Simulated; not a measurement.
**Ga2O3 (R-3c): O_i (4-fold void), q = 0**

One charge state (0) of a self-interstitial in Ga2O3 (R-3c), run in a cell of 80 host atoms with 1 O put in.

Main program and level: unnamed code; plane-wave PAW DFT, PBEsol; relaxation and single points of a defect supercell.

**1. Set-up**

The cell holds 81 atoms: 32 Ga and 49 O. Cell: a = 10.665 Å, b = 10.665 Å, c = 10.665 Å, α = 55.9°, β = 55.9°, γ = 55.9°. It derives from Ga2O3 (space group R-3c). Nearest the centre at fractional (0.043, 0.489, 0.447): O81 at 0.00 Å, Ga41 at 1.82 Å, O26 at 1.82 Å, O69 at 1.82 Å, O8 at 1.82 Å, Ga33 at 2.18 Å, O75 at 2.42 Å, O17 at 2.42 Å.

Screening for the image-charge correction: ε∞ = (4.48, 4.48, 4.34), ε0 = (13.08, 13.08, 18.82), from a response run on this crystal (DFPT, PBEsol) at that run's own cell.

The cell's shortest repeat is 10.0 Å.

**2. Relaxing the atoms, PBEsol**

Each atom starts 0.05 Å or so off its site in a random direction. Forces are taken at one point at (¼, ¼, ¼).

A first try with fixed occupations did not converge (60 cycles in all, 71 s). This run has a Fermi–Dirac width of 0.01 eV.

q0.relax_smeared/input.yaml

```yaml
crystal:
  lattice:
    - [5.00103267, 2.88734759, 8.96582704]
    - [-5.00103267, 2.88734759, 8.96582704]
    - [0.0, -5.77469509, 8.96582708]
  atoms:
    - { symbol: Ga, position: [0.42786234, 0.42786234, 0.42786234] }
    - { symbol: Ga, position: [0.32213766, 0.32213766, 0.32213766] }
    - { symbol: Ga, position: [0.07213766, 0.07213766, 0.07213766] }
    - { symbol: Ga, position: [0.17786234, 0.17786234, 0.17786234] }
    - { symbol: O, position: [0.375, 0.2236078, 0.0263922] }
    - { symbol: O, position: [0.2236078, 0.0263922, 0.375] }
    - { symbol: O, position: [0.0263922, 0.375, 0.2236078] }
    - { symbol: O, position: [0.125, 0.2763922, 0.4736078] }
    - { symbol: O, position: [0.4736078, 0.125, 0.2763922] }
    - { symbol: O, position: [0.2763922, 0.4736078, 0.125] }
    - { symbol: Ga, position: [0.42786234, 0.42786234, 0.92786234] }
    - { symbol: Ga, position: [0.32213766, 0.32213766, 0.82213766] }
    - { symbol: Ga, position: [0.07213766, 0.07213766, 0.57213766] }
    - { symbol: Ga, position: [0.17786234, 0.17786234, 0.67786234] }
    - { symbol: O, position: [0.375, 0.2236078, 0.5263922] }
    - { symbol: O, position: [0.2236078, 0.0263922, 0.875] }
    - { symbol: O, position: [0.0263922, 0.375, 0.7236078] }
    - { symbol: O, position: [0.125, 0.2763922, 0.9736078] }
    - { symbol: O, position: [0.4736078, 0.125, 0.7763922] }
    - { symbol: O, position: [0.2763922, 0.4736078, 0.625] }
    - { symbol: Ga, position: [0.42786234, 0.92786234, 0.42786234] }
    - { symbol: Ga, position: [0.32213766, 0.82213766, 0.32213766] }
    - { symbol: Ga, position: [0.07213766, 0.57213766, 0.07213766] }
    - { symbol: Ga, position: [0.17786234, 0.67786234, 0.17786234] }
    - { symbol: O, position: [0.375, 0.7236078, 0.0263922] }
    - { symbol: O, position: [0.2236078, 0.5263922, 0.375] }
    - { symbol: O, position: [0.0263922, 0.875, 0.2236078] }
    - { symbol: O, position: [0.125, 0.7763922, 0.4736078] }
    - { symbol: O, position: [0.4736078, 0.625, 0.2763922] }
    - { symbol: O, position: [0.2763922, 0.9736078, 0.125] }
    - { symbol: Ga, position: [0.42786234, 0.92786234, 0.92786234] }
    - { symbol: Ga, position: [0.32213766, 0.82213766, 0.82213766] }
    - { symbol: Ga, position: [0.07213766, 0.57213766, 0.57213766] }
    - { symbol: Ga, position: [0.17786234, 0.67786234, 0.67786234] }
    - { symbol: O, position: [0.375, 0.7236078, 0.5263922] }
    - { symbol: O, position: [0.2236078, 0.5263922, 0.875] }
    - { symbol: O, position: [0.0263922, 0.875, 0.7236078] }
    - { symbol: O, position: [0.125, 0.7763922, 0.9736078] }
    - { symbol: O, position: [0.4736078, 0.625, 0.7763922] }
    - { symbol: O, position: [0.2763922, 0.9736078, 0.625] }
    - { symbol: Ga, position: [0.92786234, 0.42786234, 0.42786234] }
    - { symbol: Ga, position: [0.82213766, 0.32213766, 0.32213766] }
    - { symbol: Ga, position: [0.57213766, 0.07213766, 0.07213766] }
    - { symbol: Ga, position: [0.67786234, 0.17786234, 0.17786234] }
    - { symbol: O, position: [0.875, 0.2236078, 0.0263922] }
    - { symbol: O, position: [0.7236078, 0.0263922, 0.375] }
    - { symbol: O, position: [0.5263922, 0.375, 0.2236078] }
    - { symbol: O, position: [0.625, 0.2763922, 0.4736078] }
    - { symbol: O, position: [0.9736078, 0.125, 0.2763922] }
    - { symbol: O, position: [0.7763922, 0.4736078, 0.125] }
    - { symbol: Ga, position: [0.92786234, 0.42786234, 0.92786234] }
    - { symbol: Ga, position: [0.82213766, 0.32213766, 0.82213766] }
    - { symbol: Ga, position: [0.57213766, 0.07213766, 0.57213766] }
    - { symbol: Ga, position: [0.67786234, 0.17786234, 0.67786234] }
    - { symbol: O, position: [0.875, 0.2236078, 0.5263922] }
    - { symbol: O, position: [0.7236078, 0.0263922, 0.875] }
    - { symbol: O, position: [0.5263922, 0.375, 0.7236078] }
    - { symbol: O, position: [0.625, 0.2763922, 0.9736078] }
    - { symbol: O, position: [0.9736078, 0.125, 0.7763922] }
    - { symbol: O, position: [0.7763922, 0.4736078, 0.625] }
    - { symbol: Ga, position: [0.92786234, 0.92786234, 0.42786234] }
    - { symbol: Ga, position: [0.82213766, 0.82213766, 0.32213766] }
    - { symbol: Ga, position: [0.57213766, 0.57213766, 0.07213766] }
    - { symbol: Ga, position: [0.67786234, 0.67786234, 0.17786234] }
    - { symbol: O, position: [0.875, 0.7236078, 0.0263922] }
    - { symbol: O, position: [0.7236078, 0.5263922, 0.375] }
    - { symbol: O, position: [0.5263922, 0.875, 0.2236078] }
    - { symbol: O, position: [0.625, 0.7763922, 0.4736078] }
    - { symbol: O, position: [0.9736078, 0.625, 0.2763922] }
    - { symbol: O, position: [0.7763922, 0.9736078, 0.125] }
    - { symbol: Ga, position: [0.92786234, 0.92786234, 0.92786234] }
    - { symbol: Ga, position: [0.82213766, 0.82213766, 0.82213766] }
    - { symbol: Ga, position: [0.57213766, 0.57213766, 0.57213766] }
    - { symbol: Ga, position: [0.67786234, 0.67786234, 0.67786234] }
    - { symbol: O, position: [0.875, 0.7236078, 0.5263922] }
    - { symbol: O, position: [0.7236078, 0.5263922, 0.875] }
    - { symbol: O, position: [0.5263922, 0.875, 0.7236078] }
    - { symbol: O, position: [0.625, 0.7763922, 0.9736078] }
    - { symbol: O, position: [0.9736078, 0.625, 0.7763922] }
    - { symbol: O, position: [0.7763922, 0.9736078, 0.625] }
    - { symbol: O, position: [0.043095, 0.488884, 0.447135] }
  host:
    repeats: [2, 2, 2]
    atoms:
      - { symbol: Ga, position: [0.85572467, 0.85572467, 0.85572467] }
      - { symbol: Ga, position: [0.64427533, 0.64427533, 0.64427533] }
      # ... 8 more atoms of the perfect host
basis:
  ecutwfc: 420
  xc_grid: 2
hamiltonian:
  xc: pbesol
  pseudopotentials: { kind: paw, paw: { folder: soft_1 }, xc_functional: pbe }
kpoints:
  mp_grid: { grid: [1, 1, 1], shift: [0.25, 0.25, 0.25] }
scf:
  occupations: { method: fermi_dirac, width: 0.01 }
  max_iter: 60
output:
  forces: true
  charged_corrections:
    epsilon: [4.48, 4.48, 4.34]
    static_epsilon: [13.08, 13.08, 18.82]
    defect_position: [0.043095, 0.488884, 0.447135]
relax:
  f_tol: 0.02
  max_steps: 80
  random_displacement: { amplitude: 0.05, seed: 3183 }
checkpoint:
  write: "../q0.relax_smeared.run"
  compress: false
  write_wavefunctions: true
  write_every: 100000
```

On the command line:

```bash
dft run input.yaml --threads 4 --pin off --max-ram 15073MiB --backend cpu --events-out ev --progress --plain --runs-dir out
```

Numbers of over 12 decimals in the logs are rounded to 6 here.

The log of the run:

```text
[... repeated set-up lines and file paths are left out, and long positions are rounded to six places ...]
Engine: dft, aarch64-unknown-linux-gnu
Pseudopotentials: kind: paw
Pseudopotential: Ga, paw, valence charge 13, recommended cutoff 420 eV (normal), soft_1/Ga.paw
Pseudopotential: O, paw, valence charge 6, recommended cutoff 420 eV (normal), soft_1/O.paw
Functional definition: PBEsol
  exchange = pbesol_x
  correlation = pbesol_c
Crystal: 81 atoms, lattice volume = 776.784 Å³
Basis set: ecut = 420 eV, 15215 PW (Γ), exchange–correlation on 144×144×144 points (8 copies of the dense FFT grid, shifted against one another)
Bands: 436, of which v1, the nominal top of the filled ones, is band 355 counted from 1 (354 counted from 0)
Symmetry: 1 space group operations
k-points: 1
Non-local potential: Ga, projectors of the file, l = 0: 2, l = 1: 2, l = 2: 3, l = 3: 1
Non-local potential: O, projectors of the file, l = 0: 2, l = 1: 2, l = 2: 1
PAW form: soft (Blöchl's): semilocal exchange-correlation on the pseudo side does not see the compensation charge
PAW frozen core: Ga, regenerated for the run's functional, and the local potential with it (the file was generated under x = pbe(κ = 0.804, μ = 0.219515), c = pbe(β = 0.066725))
PAW frozen core: O, regenerated for the run's functional, and the local potential with it (the file was generated under x = pbe(κ = 0.804, μ = 0.219515), c = pbe(β = 0.066725))
PAW one-centre angular grid: Ga, 590 points (default); XC on 64 Gauss nodes
PAW one-centre angular grid: O, 110 points (default); XC on 64 Gauss nodes
Initial density: superposition of atomic densities (chi_scale 0.1, normalization cell, long waves kept (reshape's long-wave potential 0.31 eV rms))
Initial wavefunctions: pseudopotential atomic-orbital guess
Functional: x = pbesol(κ = 0.804, μ = 0.123457), c = pbesol(β = 0.046)
SCF iter   1: F=—  HF=-147303.319425 eV  |F-HF|=—  |Δ(HF+E_count)|=         —  Δρ=1.28e-1  dr2=8.56e1  ethr=3.10e-3  ⟨swp⟩=5.0  Hψ=1394  notcnv=0  defer=19
preconditioner: auto → Resta (q_TF=auto, 2.688 Å⁻¹)  ε∞=4.5  [insulator: Δε(μ)=0.664 eV  Ē_g=18.918 eV  σ=0.010 eV  W_gap=1.00  n_scr=276 (ndim 8)  ℏωp=35.5 eV  f_vac=0.000  D(μ)=0.00/eV (n_scr^D=0)  ε∞_Penn≈4.5]
SCF iter   2: F=—  HF=-147288.678238 eV  |F-HF|=—  |Δ(HF+E_count)|=    1.46e1  Δρ=6.18e-2  dr2=1.42e1  ethr=3.10e-3  ⟨swp⟩=3.0  Hψ=815  notcnv=0  defer=76
SCF iter   3: F=—  HF=-147283.665803 eV  |F-HF|=—  |Δ(HF+E_count)|=    5.01e0  Δρ=4.34e-2  dr2=7.56e0  ethr=2.01e-3  ⟨swp⟩=2.0  Hψ=862  notcnv=0  defer=76
SCF iter   4: F=—  HF=-147283.246069 eV  |F-HF|=—  |Δ(HF+E_count)|=   4.20e-1  Δρ=2.41e-2  dr2=2.24e0  ethr=1.06e-3  ⟨swp⟩=2.0  Hψ=862  notcnv=0  defer=76
SCF iter   5: F=—  HF=-147282.908857 eV  |F-HF|=—  |Δ(HF+E_count)|=   3.37e-1  Δρ=1.51e-2  dr2=1.04e0  ethr=3.16e-4  ⟨swp⟩=2.0  Hψ=720  notcnv=0  defer=76
SCF iter   6: F=—  HF=-147282.793749 eV  |F-HF|=—  |Δ(HF+E_count)|=   1.15e-1  Δρ=1.85e-2  dr2=1.32e0  ethr=1.47e-4  ⟨swp⟩=3.0  Hψ=864  notcnv=0  defer=75
SCF iter   7: F=—  HF=-147282.830346 eV  |F-HF|=—  |Δ(HF+E_count)|=   3.66e-2  Δρ=1.11e-2  dr2=3.60e-1  ethr=1.47e-4  ⟨swp⟩=2.0  Hψ=362  notcnv=0  defer=75
SCF iter   8: F=—  HF=-147282.825107 eV  |F-HF|=—  |Δ(HF+E_count)|=   5.24e-3  Δρ=1.03e-2  dr2=4.62e-1  ethr=5.07e-5  ⟨swp⟩=2.0  Hψ=362  notcnv=0  defer=75
SCF iter   9: F=—  HF=-147282.808930 eV  |F-HF|=—  |Δ(HF+E_count)|=   1.62e-2  Δρ=9.82e-3  dr2=4.17e-1  ethr=5.07e-5  ⟨swp⟩=1.0  Hψ=361  notcnv=0  defer=75
SCF iter  10: F=—  HF=-147282.783198 eV  |F-HF|=—  |Δ(HF+E_count)|=   2.57e-2  Δρ=3.44e-3  dr2=5.16e-2  ethr=5.07e-5  ⟨swp⟩=1.0  Hψ=361  notcnv=0  defer=75
SCF iter  11: F=—  HF=-147282.785181 eV  |F-HF|=—  |Δ(HF+E_count)|=   1.98e-3  Δρ=7.31e-3  dr2=1.92e-1  ethr=7.27e-6  ⟨swp⟩=2.0  Hψ=505  notcnv=0  defer=75  recentre
SCF iter  12: F=—  HF=-147282.782432 eV  |F-HF|=—  |Δ(HF+E_count)|=   2.75e-3  Δρ=2.18e-3  dr2=2.06e-2  ethr=7.27e-6  ⟨swp⟩=1.0  Hψ=361  notcnv=0  defer=75
SCF iter  13: F=—  HF=-147282.782404 eV  |F-HF|=—  |Δ(HF+E_count)|=   2.77e-5  Δρ=1.82e-3  dr2=1.44e-2  ethr=2.90e-6  ⟨swp⟩=1.0  Hψ=361  notcnv=0  defer=75
SCF iter  14: F=—  HF=-147282.782238 eV  |F-HF|=—  |Δ(HF+E_count)|=   1.66e-4  Δρ=8.03e-4  dr2=2.68e-3  ethr=2.03e-6  ⟨swp⟩=1.0  Hψ=361  notcnv=0  defer=75
SCF iter  15: F=—  HF=-147282.781358 eV  |F-HF|=—  |Δ(HF+E_count)|=   8.81e-4  Δρ=2.97e-4  dr2=2.90e-4  ethr=3.77e-7  ⟨swp⟩=1.0  Hψ=361  notcnv=0  defer=75
SCF iter  16: F=—  HF=-147282.781357 eV  |F-HF|=—  |Δ(HF+E_count)|=   1.05e-6  Δρ=2.67e-4  dr2=2.83e-4  ethr=4.08e-8  ⟨swp⟩=1.0  Hψ=361  notcnv=0  defer=75
SCF iter  17: F=—  HF=-147282.781355 eV  |F-HF|=—  |Δ(HF+E_count)|=   1.80e-6  Δρ=2.12e-4  dr2=1.88e-4  ethr=3.99e-8  ⟨swp⟩=1.0  Hψ=361  notcnv=0  defer=75
SCF iter  18: F=-147282.781349 eV  HF=-147282.781352 eV  |F-HF|=2.71e-6  |Δ(HF+E_count)|=   3.06e-6  Δρ=2.76e-5  dr2=3.37e-6  ethr=1.41e-9  ⟨swp⟩=2.0  Hψ=1108  notcnv=0
SCF 1 converged in 18 iterations: F = -147282.781349 eV  dr2 = 3.37e-6
  greatest PAW one-centre occupation: 0.998 electrons in one spin orbital (limit 2), on the Ga atom at site 3 (counted from 0), in its partial waves of l = 2
relax step   1: F+E_penalty+E_count = -147282.78134901 eV  Δ(F+E_penalty+E_count) = +0.000e0 eV  max|allowed force component| = 4.824e0 eV/Å  Δτ_max = 0.0000 Å  (18 SCF iters, dr2 threshold 1.00e-5 eV, accepted)
[... the SCF cycles and remarks between the steps are left out from here to the last step ...]
relax step   2: F+E_penalty+E_count = -147285.80781566 eV  Δ(F+E_penalty+E_count) = -3.026e0 eV  max|allowed force component| = 2.367e0 eV/Å  Δτ_max = 0.1752 Å  (15 SCF iters, dr2 threshold 1.00e-4 eV, accepted)
relax step   3: F+E_penalty+E_count = -147287.04473003 eV  Δ(F+E_penalty+E_count) = -1.237e0 eV  max|allowed force component| = 1.170e0 eV/Å  Δτ_max = 0.1954 Å  (8 SCF iters, dr2 threshold 1.00e-4 eV, accepted)
relax step   4: F+E_penalty+E_count = -147287.70484484 eV  Δ(F+E_penalty+E_count) = -6.601e-1 eV  max|allowed force component| = 1.671e0 eV/Å  Δτ_max = 0.2000 Å  (7 SCF iters, dr2 threshold 1.00e-4 eV, accepted)
relax step   5: F+E_penalty+E_count = -147288.22501490 eV  Δ(F+E_penalty+E_count) = -5.202e-1 eV  max|allowed force component| = 1.946e0 eV/Å  Δτ_max = 0.1951 Å  (7 SCF iters, dr2 threshold 1.00e-4 eV, accepted)
relax step   6: F+E_penalty+E_count = -147288.68793719 eV  Δ(F+E_penalty+E_count) = -4.629e-1 eV  max|allowed force component| = 1.675e0 eV/Å  Δτ_max = 0.2000 Å  (7 SCF iters, dr2 threshold 1.00e-4 eV, accepted)
relax step   7: F+E_penalty+E_count = -147288.91333581 eV  Δ(F+E_penalty+E_count) = -2.254e-1 eV  max|allowed force component| = 1.398e0 eV/Å  Δτ_max = 0.1998 Å  (6 SCF iters, dr2 threshold 1.00e-4 eV, accepted)
relax step   8: F+E_penalty+E_count = -147288.97107956 eV  Δ(F+E_penalty+E_count) = -5.774e-2 eV  max|allowed force component| = 2.818e-1 eV/Å  Δτ_max = 0.2000 Å  (7 SCF iters, dr2 threshold 1.00e-4 eV, accepted)
relax step   9: F+E_penalty+E_count = -147288.99986354 eV  Δ(F+E_penalty+E_count) = -2.878e-2 eV  max|allowed force component| = 3.059e-1 eV/Å  Δτ_max = 0.0608 Å  (7 SCF iters, dr2 threshold 4.96e-6 eV, accepted)
relax step  10: F+E_penalty+E_count = -147289.00235390 eV  Δ(F+E_penalty+E_count) = -2.490e-3 eV  max|allowed force component| = 1.761e-1 eV/Å  Δτ_max = 0.1575 Å  (7 SCF iters, dr2 threshold 5.85e-6 eV, accepted)
relax step  11: F+E_penalty+E_count = -147289.00935205 eV  Δ(F+E_penalty+E_count) = -6.998e-3 eV  max|allowed force component| = 1.423e-1 eV/Å  Δτ_max = 0.1459 Å  (6 SCF iters, dr2 threshold 1.03e-5 eV, accepted)
relax step  12: F+E_penalty+E_count = -147289.01581154 eV  Δ(F+E_penalty+E_count) = -6.459e-3 eV  max|allowed force component| = 2.289e-1 eV/Å  Δτ_max = 0.0338 Å  (6 SCF iters, dr2 threshold 6.72e-6 eV, accepted)
relax step  13: F+E_penalty+E_count = -147289.01773057 eV  Δ(F+E_penalty+E_count) = -1.919e-3 eV  max|allowed force component| = 3.852e-2 eV/Å  Δτ_max = 0.0125 Å  (4 SCF iters, dr2 threshold 3.42e-5 eV, accepted)
SCF iter   1: F=—  HF=-147289.018867 eV  |F-HF|=—  |Δ(HF+E_count)|=         —  Δρ=4.86e-4  dr2=5.42e-4  ethr=6.82e-7  ⟨swp⟩=4.0  Hψ=1071  notcnv=0  defer=75
SCF iter   2: F=—  HF=-147289.018724 eV  |F-HF|=—  |Δ(HF+E_count)|=   1.43e-4  Δρ=2.40e-4  dr2=1.23e-4  ethr=7.64e-8  ⟨swp⟩=2.0  Hψ=857  notcnv=0  defer=75
SCF iter   3: F=—  HF=-147289.018700 eV  |F-HF|=—  |Δ(HF+E_count)|=   2.37e-5  Δρ=7.46e-5  dr2=2.92e-5  ethr=1.73e-8  ⟨swp⟩=2.0  Hψ=716  notcnv=0  defer=75
SCF iter   4: F=—  HF=-147289.017867 eV  |F-HF|=—  |Δ(HF+E_count)|=   8.33e-4  Δρ=1.38e-5  dr2=9.74e-7  ethr=4.12e-9  ⟨swp⟩=2.0  Hψ=716  notcnv=0  defer=75
SCF iter   5: F=—  HF=-147289.017867 eV  |F-HF|=—  |Δ(HF+E_count)|=   7.35e-7  Δρ=8.86e-6  dr2=4.30e-7  ethr=1.37e-10  ⟨swp⟩=2.0  Hψ=716  notcnv=0  defer=75
SCF iter   6: F=-147289.017867 eV  HF=-147289.017867 eV  |F-HF|=6.26e-9  |Δ(HF+E_count)|=   9.68e-8  Δρ=1.69e-6  dr2=2.03e-8  ethr=1.41e-11  ⟨swp⟩=2.0  Hψ=1463  notcnv=0
SCF 14 converged in 6 iterations: F = -147289.017867 eV  dr2 = 2.03e-8
relax step  14: F+E_penalty+E_count = -147289.01786721 eV  Δ(F+E_penalty+E_count) = -1.366e-4 eV  max|allowed force component| = 1.286e-2 eV/Å  Δτ_max = 0.0045 Å  (6 SCF iters, accepted)
NSCF: frozen V_eff on 1 k-points
the band table was solved once a step of the walk had ended and its energy, with any forces and stress, was formed, with the checks that follow a solve (1463 applications of the Hamiltonian). They found nothing against the state; [...]
SCF converged after 6 iterations
Free energy (F): -147289.017867 eV
Harris-Foulkes:  -147289.017867 eV  (|F-HF|=6.26e-9)
Internal energy: -147289.017867 eV  (E = F + TS)
E sigma→0 (E₀):  -147289.017867 eV
Fermi energy:    10.998355 eV
--- Per-component energies (eV) ---
  E_band       = 7.732487
  E_kinetic    = 11887.245297
  E_local      = -51362.237373  (includes V_loc(G=0)·N_el)
  E_nonlocal   = -153.881331
  E_hartree    = 30785.768942
  E_xc         = -5442.090079
  E_vxc        = -6210.451199  (∫ρ·V_xc dr)
  E_paw        = -70492.140730  (= ΣΔE_a)
  E_vpaw       = -15724.511062  (= ΣTr[D̂ρ^β])
  E_aug_tail   = 0.032062  (compensation charges beyond the density's cutoff)
  E_ewald      = -62541.059094
  E_core_change = 29.344439  (= ΣΔE_core)
  E_smearing   = -0.000000  (= −TS)
  E_closure    = 0.000000  (closes the sum)
  Σ components = -147289.017867   (vs F -147289.017867, Δ=0.00e0)
--- Forces (eV/Å), atoms counted from 1 ---
  atom   1  Ga     0.00117148     0.00068629     0.00016950
  atom   2  Ga     0.00158160     0.00334622     0.00275368
  [... 5 atoms left out ...]
  atom   8  O     -0.00396939     0.00730112    -0.00594357
  [... 8 atoms left out ...]
  atom  17  O      0.00025524    -0.00063836    -0.00125871
  [... 8 atoms left out ...]
  atom  26  O     -0.00039732    -0.00180175    -0.00287899
  [... 6 atoms left out ...]
  atom  33  Ga    -0.00192161     0.00001533     0.00051897
  [... 7 atoms left out ...]
  atom  41  Ga     0.00409634     0.00077223     0.00852443
  [... 18 atoms left out ...]
  atom  60  O      0.00127753     0.00025390     0.00038229
  [... 8 atoms left out ...]
  atom  69  O      0.00546868    -0.00159542    -0.00064722
  [... 5 atoms left out ...]
  atom  75  O     -0.00023683     0.00001584     0.00007107
  [... 5 atoms left out ...]
  atom  81  O      0.01285948    -0.00396352     0.00034563
  max |Σ_I F_I| component: 3.10e-5 eV/Å
--- Band table (eV) ---
  k-point 0: bands = ["-12.6043", "-9.7887", "-9.3376", "-9.0557", [... 428 left out ...] "20.7867", "20.8261", "20.8803", "20.9961"]
--- Relaxed structure (14 steps of the walk, 14 accepted, 0 SCFs on fresh bases) ---
  F+E_penalty+E_count = -147289.01786721 eV   max|allowed force component| = 1.286e-2 eV/Å
  atoms:
    - { symbol: Ga, position: [0.429720, 0.433377, 0.429152] }
    - { symbol: Ga, position: [0.334623, 0.331725, 0.313238] }
    [... 5 atoms left out ...]
    - { symbol: O, position: [0.166561, 0.212755, 0.496592] }
    [... 8 atoms left out ...]
    - { symbol: O, position: [0.028816, 0.372165, 0.722624] }
    [... 8 atoms left out ...]
    - { symbol: O, position: [0.235006, 0.540994, 0.366351] }
    [... 6 atoms left out ...]
    - { symbol: Ga, position: [0.073659, 0.570037, 0.568755] }
    [... 7 atoms left out ...]
    - { symbol: Ga, position: [0.898406, 0.449433, 0.420408] }
    [... 18 atoms left out ...]
    - { symbol: O, position: [0.766519, 0.477391, 0.627469] }
    [... 8 atoms left out ...]
    - { symbol: O, position: [0.963346, 0.640446, 0.266837] }
    [... 5 atoms left out ...]
    - { symbol: O, position: [0.875652, 0.722570, 0.525136] }
    [... 5 atoms left out ...]
    - { symbol: O, position: [0.090892, 0.386229, 0.432853] }
```

The job ended after 4.5 min (4 threads of Arm Neoverse V2, shared host; peak memory 2.2 GiB; 17 min of CPU time).

Step by step:

```csv
step,energy less that of the first step (eV),largest force component (eV/Å)
1,0.0000,4.8242
2,-3.0265,2.3668
3,-4.2634,1.1700
4,-4.9235,1.6707
5,-5.4437,1.9456
6,-5.9066,1.6745
7,-6.1320,1.3985
8,-6.1897,0.2818
9,-6.2185,0.3059
10,-6.2210,0.1761
11,-6.2280,0.1423
12,-6.2345,0.2289
13,-6.2364,0.0385
14,-6.2365,0.0129
```

The atoms that moved most (Å, from the sites as typed, ahead of the random displacement, the mean shift of all atoms taken out):

```
atom      dx      dy      dz  length
 O81   0.752  -0.072  -0.615   0.974
  O8   0.525  -0.193   0.013   0.560
Ga41  -0.256   0.024  -0.133   0.289
 O26  -0.017   0.129   0.160   0.206
 Ga2   0.014   0.119   0.123   0.171
 O69  -0.129   0.074  -0.034   0.153
 O40   0.105  -0.086  -0.029   0.139
Ga14   0.074  -0.061   0.083   0.126
```

The largest force component ends at 0.0129 eV/Å, within the tolerance of 0.02 eV/Å. The energy fell by 6.24 eV, counted from the randomly displaced start.

Neighbours of O81 at the end:

| atom | distance (Å) |
| --- | --- |
| O8 | 1.438 |
| Ga41 | 1.828 |
| Ga2 | 2.036 |
| O69 | 2.350 |
| O26 | 2.429 |
| O10 | 2.654 |
| Ga14 | 2.676 |
| O17 | 2.704 |

Among the atoms that came to bonding distance: O8–O81 1.44 Å (from 1.82).

(Continued in part 2 of 2.)

[Logs are printed without paths, hosts, clocks, repeated set-up lines and the standing remarks that a program may print on its own settings, such as how far it seeks lower states.]

[Hosts, paths, dates, database ids (printed as entryN), source tags and the programs' standing remarks are cut or masked in the printed files.]

[A defect's name tells the site on which it was built; relaxed atoms can leave that site.]

[For some hosts the program warned that the k-mesh of the response run may be too coarse for force constants and the static dielectric constant; such warnings are not shown here.]
